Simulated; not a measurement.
# Angle-resolved view of the (001) face of hcp Y (4-atom slab), part 2 of 3

How far below the vacuum do the levels of the (001) face of hcp Y (4-atom slab) lie, and where along the normal do they sit?

DFT, PBEsol, plane-wave PAW, scalar-relativistic; PAW set soft_1.

So far. Step 2 (The crystal that the slab is cut from): At -2.0 GPa the cell is away from the equilibrium volume of this level: left free, it would shrink.

### Step 4. Layer-resolved bands, DOS and potential (continued)

Peaks of A(k,E) at the labelled points: for each region the eleven nearest the zero at most, each over 6 % of that point's highest, and the highest may be left out; weight and spread sum the levels within three half widths or 0.3 eV, so near peaks share levels. Peaks of the spectral function, the first 40 of 58 rows:

| point | weight on | E (eV) | A (1/eV) | weight near the peak | rms spread of levels (eV) |
| --- | --- | --- | --- | --- | --- |
| K | total | -0.6 | 13.44 | 5 | 0.103 |
| K | total | -0.38 | 6.543 | 7 | 0.234 |
| K | total | -0.08 | 8.935 | 3 | 0.138 |
| K | total | 0.52 | 14.89 | 4 | 0.027 |
| K | total | 0.94 | 8.636 | 2 | 0 |
| K | top | -0.6 | 3.091 | 0.998 | 0.066 |
| K | top | -0.08 | 1.624 | 0.392 | 0.09 |
| K | top | 0.52 | 6.159 | 1.676 | 0.027 |
| K | top | 0.94 | 2.702 | 0.614 | 0 |
| K | middle | -0.6 | 3.561 | 1.572 | 0.122 |
| K | middle | -0.38 | 2.999 | 1.862 | 0.194 |
| K | middle | -0.08 | 1.459 | 0.922 | 0.136 |
| K | middle | 0.5 | 1.8 | 0.434 | 0.015 |
| K | middle | 0.94 | 1.955 | 0.47 | 0 |
| Γ | total | -4.38 | 4.016 | 1 | 0 |
| Γ | total | -3.76 | 4.063 | 1 | 0 |
| Γ | total | -2.82 | 4.016 | 1 | 0 |
| Γ | total | -2.02 | 4.061 | 1 | 0 |
| Γ | total | 0.16 | 8.045 | 2 | 0.006 |
| Γ | total | 0.96 | 4.568 | 1 | 0 |
| Γ | total | 1.5 | 15.38 | 7 | 0.092 |
| Γ | total | 1.62 | 15.06 | 7 | 0.092 |
| Γ | top | -4.38 | 0.738 | 0.18 | 0 |
| Γ | top | -3.76 | 1.507 | 0.375 | 0 |
| Γ | top | -2.82 | 1.274 | 0.319 | 0 |
| Γ | top | -2.02 | 0.592 | 0.142 | 0 |
| Γ | top | 0.16 | 3.681 | 0.923 | 0.006 |
| Γ | top | 0.96 | 0.714 | 0.131 | 0 |
| Γ | top | 1.5 | 5.12 | 2.067 | 0.076 |
| Γ | top | 1.6 | 5.019 | 2.067 | 0.076 |
| Γ | middle | -4.38 | 1.333 | 0.337 | 0 |
| Γ | middle | -2.82 | 1.113 | 0.279 | 0 |
| Γ | middle | -2.02 | 1.133 | 0.28 | 0 |
| Γ | middle | 0.96 | 1.592 | 0.378 | 0 |
| Γ | middle | 1.48 | 2.32 | 1.262 | 0.104 |
| Γ | middle | 1.7 | 3.291 | 1.262 | 0.104 |
| M | total | -1.62 | 6.707 | 3 | 0.125 |
| M | total | -1.38 | 5.774 | 3 | 0.146 |
| M | total | -1.24 | 5.365 | 2 | 0.073 |
| M | total | -0.56 | 4.432 | 1 | 0 |

The DOS has structure finer than the step of the table below, so its rows give means over 1 eV, whole bins alone (the curve runs from -25.0 to 1.68 eV). Peaks (eV: height): total -22.9: 28.7, -22.3: 28.2, 0.0: 10.6, 1.3: 8.99; Y 4d 0.0: 9.13, 1.3: 7.88; Y 5s -3.3: 0.933, -2.8: 1.40, -2.2: 1.48, -1.5: 1.57; Y 5p* 0.5: 0.983, 1.4: 0.826; Y 4p -22.9: 28.4, -22.3: 27.9.

* holds the states left over by the projection beside any projected weight of its own. DOS against E, zero at the Fermi level; means over each step; values in states/eV/cell:

| E (eV) | total | Y 4d | Y 5s | Y 5p* | Y 4p |
| --- | --- | --- | --- | --- | --- |
| -24 | 8.8e-4 | 0 | 5.4e-6 | 0 | 8.6e-4 |
| -23 | 14.0 | 0.117 | 0.0702 | 0 | 13.8 |
| -22 | 9.97 | 0.0703 | 0.0322 | 0 | 9.86 |
| -21 | 0 | 0 | 0 | 0 | 0 |
| -20 | 0 | 0 | 0 | 0 | 0 |
| -19 | 0 | 0 | 0 | 0 | 0 |
| -18 | 0 | 0 | 0 | 0 | 0 |
| -17 | 0 | 0 | 0 | 0 | 0 |
| -16 | 0 | 0 | 0 | 0 | 0 |
| -15 | 0 | 0 | 0 | 0 | 0 |
| -14 | 0 | 0 | 0 | 0 | 0 |
| -13 | 0 | 0 | 0 | 0 | 0 |
| -12 | 0 | 0 | 0 | 0 | 0 |
| -11 | 0 | 0 | 0 | 0 | 0 |
| -10 | 0 | 0 | 0 | 0 | 0 |
| -9 | 0 | 0 | 0 | 0 | 0 |
| -8 | 0 | 0 | 0 | 0 | 0 |
| -7 | 0 | 0 | 0 | 0 | 0 |
| -6 | 0 | 0 | 0 | 0 | 0 |
| -5 | 0.00437 | 1.7e-5 | 0.00433 | 2.8e-5 | 0 |
| -4 | 0.404 | 0.00911 | 0.389 | 0.00644 | 0 |
| -3 | 1.03 | 0.117 | 0.882 | 0.0283 | 0 |
| -2 | 2.49 | 1.13 | 1.29 | 0.0726 | 0 |
| -1 | 4.16 | 3.34 | 0.703 | 0.118 | 0 |
| 0 | 8.12 | 6.94 | 0.625 | 0.553 | 0 |
| 1 | 6.42 | 5.55 | 0.259 | 0.612 | 0 |

Simulated valence spectra by photon energy, shown to 13 eV, since a deeper line would dwarf them at some energies; the 100 % can be that line's tail at the edge; this run's widths, added to any smearing of the DOS itself: Gaussian 0.15 eV, Lorentzian 0.2 eV plus 0.08 an eV of depth. Intensity against binding energy, zero at the Fermi level; values in % of the maximum within 13 eV:

| binding energy (eV) | 21.2 eV | 150 eV | 900 eV | 1486.7 eV | 5950 eV |
| --- | --- | --- | --- | --- | --- |
| -1.0 | 2.34 | 2.68 | 3.15 | 3.61 | 6.42 |
| -0.5 | 6.22 | 6.57 | 7.06 | 7.55 | 10.6 |
| 0.0 | 68.5 | 68.7 | 69.0 | 69.3 | 71.0 |
| 0.5 | 73.5 | 73.6 | 73.5 | 73.5 | 72.7 |
| 1.0 | 55.7 | 56.2 | 58.5 | 60.2 | 77.1 |
| 1.5 | 40.8 | 43.4 | 46.2 | 49.9 | 88.4 |
| 2.0 | 17.8 | 21.3 | 23.8 | 28.0 | 72.0 |
| 2.5 | 7.32 | 10.8 | 12.7 | 16.3 | 55.1 |
| 3.0 | 3.43 | 6.36 | 7.99 | 11.1 | 43.4 |
| 3.5 | 1.77 | 4.24 | 5.71 | 8.38 | 35.3 |
| 4.0 | 0.961 | 2.62 | 3.85 | 5.76 | 23.7 |
| 4.5 | 0.594 | 1.60 | 2.59 | 3.83 | 13.8 |
| 5.0 | 0.417 | 1.14 | 2.02 | 2.96 | 9.22 |
| 5.5 | 0.318 | 0.989 | 1.88 | 2.78 | 8.27 |
| 6.0 | 0.252 | 0.924 | 1.85 | 2.76 | 8.11 |
| 6.5 | 0.206 | 0.898 | 1.87 | 2.82 | 8.23 |
| 7.0 | 0.171 | 0.895 | 1.93 | 2.92 | 8.52 |
| 7.5 | 0.145 | 0.908 | 2.00 | 3.06 | 8.91 |
| 8.0 | 0.124 | 0.933 | 2.10 | 3.22 | 9.40 |
| 8.5 | 0.108 | 0.970 | 2.22 | 3.41 | 9.97 |
| 9.0 | 0.0946 | 1.02 | 2.36 | 3.63 | 10.6 |
| 9.5 | 0.0836 | 1.07 | 2.52 | 3.89 | 11.4 |
| 10.0 | 0.0745 | 1.14 | 2.70 | 4.18 | 12.2 |
| 10.5 | 0.0667 | 1.22 | 2.91 | 4.51 | 13.2 |
| 11.0 | 0.0602 | 1.31 | 3.14 | 4.88 | 14.3 |
| 11.5 | - | 1.42 | 3.42 | 5.31 | 15.6 |
| 12.0 | - | 1.54 | 3.73 | 5.81 | 17.1 |
| 12.5 | - | 1.68 | 4.09 | 6.38 | 18.8 |

Maxima picked by a test of local sharpness, so broad peaks and shoulders can be missing; peaks within 0.45 eV of a curve's cut are left out. Valence peaks, by row:

| photon energy (eV) | binding energy (eV) | height (% of the maximum within 13 eV) | main shell | its share (%) |
| --- | --- | --- | --- | --- |
| 21.2 | 0.2 | 100 | Y 4d | 99.8 |
| 150 | 22.75 | 152.7 | Y 4p | 99.34 |
| 150 | 0.2 | 100 | Y 4d | 97.35 |
| 900 | 22.65 | 373.2 | Y 4p | 99.71 |
| 900 | 0.2 | 100 | Y 4d | 96.01 |
| 1487 | 22.65 | 583 | Y 4p | 99.8 |
| 1487 | 0.15 | 100 | Y 4d | 93.27 |
| 5950 | 22.65 | 1717 | Y 4p | 99.88 |
| 5950 | 1.5 | 88.69 | Y 5s | 62.29 |
| 5950 | 0.15 | 100 | Y 4d | 67.77 |

From the Fermi level. Table of planar mean, electrostatic potential by z:

z (Å), planar mean, electrostatic potential (eV) and a bar from the least value:
```
      0.0        3.3 ##############################
      0.5        3.3 ##############################
      1.0        3.3 ##############################
      1.5        3.3 ##############################
      2.0        3.3 ##############################
      2.5        3.3 ##############################
      3.0        3.3 ##############################
      3.5        3.3 ##############################
      4.0        3.3 ##############################
      4.5        3.3 ##############################
      5.0        3.2 ##############################
      5.5        3.1 ##############################
      6.0        2.7 #############################
      6.5        1.8 ###########################
      7.0       -0.4 #######################
      7.5       -6.6 ############
      8.0      -12.7 #
      8.5      -11.0 ####
      9.0       -3.0 ##################
      9.5        0.4 #########################
     10.0       -2.5 ###################
     10.5      -10.3 #####
     11.0      -12.3 #
     11.5       -6.4 ############
     12.0        0.0 ########################
     12.5        0.4 #########################
     13.0       -4.7 ###############
     13.5      -11.7 ##
     14.0      -11.3 ###
     14.5       -3.9 #################
     15.0        0.4 #########################
     15.5       -1.8 #####################
     16.0       -9.8 ######
     16.5      -13.1 
     17.0       -8.2 #########
     17.5       -1.1 ######################
     18.0        1.5 ###########################
     18.5        2.6 #############################
     19.0        3.1 ##############################
     19.5        3.2 ##############################
     20.0        3.3 ##############################
     20.5        3.3 ##############################
     21.0        3.3 ##############################
     21.5        3.3 ##############################
     22.0        3.3 ##############################
     22.5        3.3 ##############################
     23.0        3.3 ##############################
     23.5        3.3 ##############################
     24.0        3.3 ##############################
```

Shapes are the site's partial DOS without matrix elements, which overweights lines from ligand s bands. The intensity, Y L-beta2 by emission energy less the core level's binding energy, zero at the Fermi level; read off at these points:

| emission energy less the core level's binding energy (eV) | intensity, Y L-beta2 (% of the unpolarised maximum) |
| --- | --- |
| -25.00 | 0.721 |
| -24.50 | 0.918 |
| -24.00 | 1.17 |
| -23.50 | 1.44 |
| -23.00 | 1.64 |
| -22.50 | 1.68 |
| -22.00 | 1.54 |
| -21.50 | 1.29 |
| -21.00 | 1.05 |
| -20.50 | 0.850 |
| -20.00 | 0.710 |
| -19.50 | 0.615 |
| -19.00 | 0.553 |
| -18.50 | 0.513 |
| -18.00 | 0.488 |
| -17.50 | 0.476 |
| -17.00 | 0.472 |
| -16.50 | 0.476 |
| -16.00 | 0.485 |
| -15.50 | 0.500 |
| -15.00 | 0.520 |
| -14.50 | 0.545 |
| -14.00 | 0.576 |
| -13.50 | 0.612 |
| -13.00 | 0.654 |
| -12.50 | 0.704 |
| -12.00 | 0.761 |
| -11.50 | 0.828 |
| -11.00 | 0.906 |
| -10.50 | 0.997 |
| -10.00 | 1.10 |
| -9.50 | 1.23 |
| -9.00 | 1.39 |
| -8.50 | 1.57 |
| -8.00 | 1.80 |
| -7.50 | 2.08 |
| -7.00 | 2.44 |
| -6.50 | 2.90 |
| -6.00 | 3.52 |
| -5.50 | 4.36 |
| -5.00 | 5.57 |
| -4.50 | 7.37 |
| -4.00 | 10.2 |
| -3.50 | 14.8 |
| -3.00 | 22.5 |
| -2.50 | 35.0 |
| -2.00 | 53.5 |
| -1.50 | 75.3 |
| -1.00 | 93.7 |
| -0.62 | 99.9 |
| -0.50 | 99.5 |
| 0.00 | 83.6 |
| 0.50 | 54.4 |
| 1.00 | 31.5 |

The spectra weight each projected shell by its atomic cross section (Dirac–Hartree–Slater) and angular factor, for unpolarised light with the analyser at 54.7° from the beam. Broadening, on top of any smearing of the DOS itself: a Gaussian of 0.15 eV and a Lorentzian of 0.2 eV plus 0.08 times the binding energy (full widths), Fermi edge at 20 K. Each atom is damped by exp[−depth/(λ cos θ)], θ = 60° from the normal, λ from the universal curve. Curves are cut 10 eV under the photon energy, above any shell that the free atom's threshold puts out of reach, or at the lower edge of the window: 11.2 eV at 21.2 eV, 25.1 eV at 150 eV, 25.1 eV at 900 eV, 25.1 eV at 1486.7 eV and 25.1 eV at 5950 eV. A star in tables and legends marks shells that hold the states left over by the projection (0.6 % of the filled ones), a stand-in for orbitals that the files don't project on. Dipole terms alone, which is rough above 3 keV; no background, satellites or final-state effects.

Share of each shell in the spectrum's area (%), by photon energy:

| shell | 21.2 eV | 150 eV | 900 eV | 1486.7 eV | 5950 eV |
| --- | --- | --- | --- | --- | --- |
| Y 5s | 0.4 | 2.0 | 1.2 | 1.4 | 2.9 |
| Y 4p | 0.0 | 76.6 | 88.7 | 92.0 | 95.4 |
| Y 4d | 99.5 | 21.3 | 10.0 | 6.5 | 1.7 |

Cross sections used, in Mb an electron:

| shell | 21.2 eV | 150 eV | 900 eV | 1486.7 eV | 5950 eV |
| --- | --- | --- | --- | --- | --- |
| Y 5s | 0.034 | 0.0081 | 4.7e-4 | 2.0e-4 | 1.3e-5 |
| Y 4p | - | 0.051 | 0.0055 | 0.0021 | 6.8e-5 |
| Y 4d | 4.2 | 0.040 | 0.0017 | 4.0e-4 | 3.3e-6 |

Regions along c: top from 15.1 to 20.4 Å, middle from 10.9 to 13.6 Å. The middle region lies between layers and holds no atom.

States with weight above 0.08 nearest the zero at K of the zone, within the window kept, -4.4 to 2.0 eV (levels that the program groups as degenerate share a row):

| E (eV) | weight, total | weight, top | weight, middle |
| --- | --- | --- | --- |
| -0.68 | 1.00 | 0.23 | 0.20 |
| -0.61 | 2.00 | 0.44 | 0.66 |
| -0.55 | 1.00 | 0.28 | 0.08 |
| -0.37 | 1.00 | 0.04 | 0.63 |
| -0.08 | 2.00 | 0.35 | 0.29 |
| 0.49 | 2.00 | 0.72 | 0.40 |
| 0.53 | 1.00 | 0.48 | 0.01 |
| 0.55 | 1.00 | 0.47 | 0.03 |
| 0.94 | 2.00 | 0.61 | 0.47 |

States with weight above 0.08 nearest the zero at Γ of the zone, within the window kept, -4.4 to 2.0 eV (levels that the program groups as degenerate share a row):

| E (eV) | weight, total | weight, top | weight, middle |
| --- | --- | --- | --- |
| -3.75 | 1.00 | 0.38 | 0.04 |
| -2.81 | 1.00 | 0.32 | 0.28 |
| -2.02 | 1.00 | 0.14 | 0.28 |
| 0.15 | 1.00 | 0.46 | 0.02 |
| 0.16 | 1.00 | 0.46 | 0.02 |
| 0.96 | 1.00 | 0.13 | 0.38 |
| 1.48 | 1.00 | 0.25 | 0.24 |
| 1.48 | 2.00 | 0.75 | 0.22 |
| 1.61 | 2.00 | 0.87 | 0.08 |
| 1.70 | 2.00 | 0.20 | 0.72 |

States with weight above 0.08 nearest the zero at M of the zone, within the window kept, -4.4 to 2.0 eV (levels that the program groups as degenerate share a row):

| E (eV) | weight, total | weight, top | weight, middle |
| --- | --- | --- | --- |
| -1.38 | 1.00 | 0.41 | 0.03 |
| -1.24 | 1.00 | 0.17 | 0.29 |
| -0.57 | 1.00 | 0.32 | 0.12 |
| -0.21 | 1.00 | 0.25 | 0.14 |
| -0.03 | 1.00 | 0.06 | 0.59 |
| 0.55 | 1.00 | 0.42 | 0.08 |
| 0.68 | 1.00 | 0.45 | 0.02 |
| 1.48 | 1.00 | 0.29 | 0.18 |
| 1.51 | 1.00 | 0.23 | 0.37 |
| 1.58 | 1.00 | 0.18 | 0.32 |

The largest force component on a free atom is 0.023 eV/Å, so the atoms are at rest for these settings too. At the Fermi level the DOS is 10.45 states/eV a cell, and on the broadened curves Y 4d holds 86 % of the total there.

### Step 5. Z+1 stand-in on atom 1

System of this step: Y15Zr. The cell holds 16 atoms: 1 Zr and 15 Y. Cell: a = 7.295 Å, b = 7.295 Å, c = 24.596 Å, α = 90.0°, β = 90.0°, γ = 120.0°. It derives from Y. Regions: L1, 4 atoms (1 Zr and 3 Y); L2, 4 atoms (4 Y); L3, 4 atoms (4 Y); rest, 4 atoms (4 Y). Vacuum lies along c.

An atom with a screened core hole acts much like the next element, so total energies with that element on different sites give core-level shifts. The cell is repeated 2×2×1 to part the stand-in from its images.

File input.yaml:

```yaml
crystal:
  lattice:
    - [7.2948, 0.0, 0.0]
    - [-3.6474, 6.3174821156, 0.0]
    - [0.0, 0.0, 24.5959]
  atoms:
    - { symbol: Zr, position: [0.1666666667, 0.3333333333, 0.668014191] }
    - { symbol: "Y", position: [0.1666666667, 0.8333333333, 0.668014191] }
    - { symbol: "Y", position: [0.6666666667, 0.3333333333, 0.668014191] }
    - { symbol: "Y", position: [0.6666666667, 0.8333333333, 0.668014191] }
    - { symbol: "Y", position: [0.3333333333, 0.1666666667, 0.558247513] }
    - { symbol: "Y", position: [0.3333333333, 0.6666666667, 0.558247513] }
    - { symbol: "Y", position: [0.8333333333, 0.1666666667, 0.558247513] }
    - { symbol: "Y", position: [0.8333333333, 0.6666666667, 0.558247513] }
    - { symbol: "Y", position: [0.1666666667, 0.3333333333, 0.441752487] }
    - { symbol: "Y", position: [0.1666666667, 0.8333333333, 0.441752487] }
    - { symbol: "Y", position: [0.6666666667, 0.3333333333, 0.441752487] }
    - { symbol: "Y", position: [0.6666666667, 0.8333333333, 0.441752487] }
    - { symbol: "Y", position: [0.3333333333, 0.1666666667, 0.331985809] }
    - { symbol: "Y", position: [0.3333333333, 0.6666666667, 0.331985809] }
    - { symbol: "Y", position: [0.8333333333, 0.1666666667, 0.331985809] }
    - { symbol: "Y", position: [0.8333333333, 0.6666666667, 0.331985809] }
kpoints:
  mp_grid: { grid: [6, 6, 1] }
scf:
  occupations: { method: fermi_dirac, width: 0.05 }
  n_extra_bands: 10
hamiltonian:
  xc: pbesol
  pseudopotentials: { kind: paw, paw: { folder: soft_1 }, xc_functional: pbe }
output:
  forces: true
  write_potential: true
  volumetric_format: []
efield:
  axis: 3
  dipole_correction: true
```

Command:

```sh
$ dft run input.yaml --threads 4 --pin off --max-ram 14336MiB --backend cpu --events-out ev --progress --plain --runs-dir out
```

Numbers of over 12 decimals in the logs are rounded to 6 here.

The program printed:

```text
[...]
Crystal: 16 atoms, lattice volume = 1133.496 Å³
Basis set: ecut = 420 eV, 22139 PW (Γ), exchange–correlation on 100×100×360 points (8 copies of the dense FFT grid, shifted against one another)
Bands: 99, of which v1, the nominal top of the filled ones, is band 89 counted from 1 (88 counted from 0)
Symmetry: 6 space group operations
[...]
k-points: 7 of 36 (time reversal used)
[...]
SCF iter   1: F=—  HF=-61057.568051 eV  |F-HF|=—  |Δ(HF+E_count)|=         —  Δρ=2.16e-2  dr2=1.11e2  ethr=3.10e-3  p=-0.000 e·Å  D=-3.24e-8 V/Å  ΔV_dip=0.00 eV  dr2_dipole=2.30e-1  V_vac-E_F(+/−)=6.50/6.50 eV  ⟨swp⟩=9.7  Hψ=3119  notcnv=0
efield: sawtooth ramp at fractional position 0.9500 (placed from the atoms, in the widest stretch of the axis that holds none; the zero of the levels goes with the place), width 0.1000; the density the first Hamiltonian is built on has a dipole p = -0.000 e·Å; the dipole correction subtracts the counter field D = -3.24e-8 V/Å, which shifts the + side's vacuum level by +0.00 eV against the − side's; the planar-averaged density in the ramp window peaks in size at 3.6e-7 e/Å³
[...]
SCF iter   2: F=—  HF=-61063.477487 eV  |F-HF|=—  |Δ(HF+E_count)|=    5.91e0  Δρ=3.09e-2  dr2=3.95e2  ethr=3.10e-3  p=0.147 e·Å  D=2.34e-2 V/Å  ΔV_dip=-0.58 eV  dr2_dipole=8.93e0  V_vac-E_F(+/−)=0.22/0.79 eV  ⟨swp⟩=15.9  Hψ=4393  notcnv=0  recentre
[...]
SCF iter  14: F=-61047.814269 eV  HF=-61047.814269 eV  |F-HF|=2.60e-8  |Δ(HF+E_count)|=   4.07e-8  Δρ=7.24e-7  dr2=3.60e-8  ethr=5.65e-11  p=-0.035 e·Å  D=-5.53e-3 V/Å  ΔV_dip=0.14 eV  dr2_dipole=9.35e-13  V_vac-E_F(+/−)=3.42/3.29 eV  ⟨swp⟩=26.6  Hψ=6926  notcnv=0
SCF 1 converged in 14 iterations: F = -61047.814269 eV  dr2 = 3.60e-8
[...]
SCF converged after 14 iterations
Free energy (F): -61047.814269 eV
[...]
Internal energy: -61047.466669 eV  (E = F + TS)
E sigma→0 (E₀):  -61047.640469 eV
Entropy (-TS):   -0.347600 eV (-21.725 meV/atom)
Fermi energy:    2.603101 eV
Dipole field:    D = -0.005533 V/Å  (p = -0.034661 e·Å, saw-weighted, corrected)
Work function:   Φ+ = 3.4242 eV   Φ− = 3.2881 eV
Levels:          The Fermi level and band energies are counted from a zero that moves with the ramp; work functions are not
[...]
--- Forces (eV/Å), atoms counted from 1 ---
  atom   1  Zr    -0.00000000    -0.00000000    -1.00622288
  atom   2  Y      0.03169282     0.01829786     0.04032527
  atom   3  Y      0.00000000    -0.03659572     0.04032527
  atom   4  Y     -0.03169282     0.01829786     0.04032527
  atom   5  Y     -0.23620378     0.13637232     0.29238098
  atom   6  Y      0.00000000    -0.27274463     0.29238098
  atom   7  Y      0.23620378     0.13637232     0.29238098
  atom   8  Y     -0.00000000     0.00000000    -0.17838154
  atom   9  Y      0.00000000    -0.00000000    -0.01240441
  atom  10  Y     -0.01221698    -0.00705348     0.09038508
  atom  11  Y      0.00000000     0.01410696     0.09038508
  atom  12  Y      0.01221698    -0.00705348     0.09038508
  atom  13  Y     -0.01442247     0.00832682    -0.01343457
  atom  14  Y      0.00000000    -0.01665364    -0.01343457
  atom  15  Y      0.01442247     0.00832682    -0.01343457
  atom  16  Y      0.00000000     0.00000000    -0.03199644
  max |Σ_I F_I| component: 3.50e-5 eV/Å
--- Band table (eV; the first three rows and the last of 7) ---
  k-point 0: bands = [... 85 lower, 2.3692, 2.5722, 2.5735, 2.5735, 2.7575, 2.7755, 3.0978, 3.0978, ... 6 higher]
  k-point 1: bands = [... 85 lower, 2.4146, 2.5346, 2.5567, 2.5610, 2.7653, 2.7845, 3.0468, 3.0484, ... 6 higher]
  k-point 2: bands = [... 85 lower, 2.4457, 2.5389, 2.5422, 2.5632, 2.6945, 2.7859, 2.8229, 2.8630, ... 6 higher]
  k-point 6: bands = [... 85 lower, 2.4299, 2.4658, 2.4875, 2.5244, 2.6542, 2.6542, 2.6736, 2.7354, ... 6 higher]
```

Run time: 78 s. Hardware: 4 threads of Intel Xeon at 2.50GHz (Skylake/Cascade Lake), shared host; peak memory 2.6 GiB.

Numbers from this step:

| Item | Value |
| --- | --- |
| free energy | -61047.8143 eV |
| energy at zero smearing | -61047.6405 eV |
| smearing term TS | 0.3476 eV |
| Fermi energy | 2.603 eV |
| symmetry operations | 6 |

(Part 2 of 3 ends here.)

[Logs are printed without paths, hosts, clocks, repeated set-up lines and the standing remarks that a program may print on its own settings, such as how far it seeks lower states.]

[Hosts, paths, dates, database ids (printed as entryN), source tags and the programs' standing remarks are cut or masked in the printed files.]

[Maps of the electrostatic potential energy from the program leave out the sawtooth potential of an applied field or a dipole correction, so their vacuum need not be flat; work functions include it.]
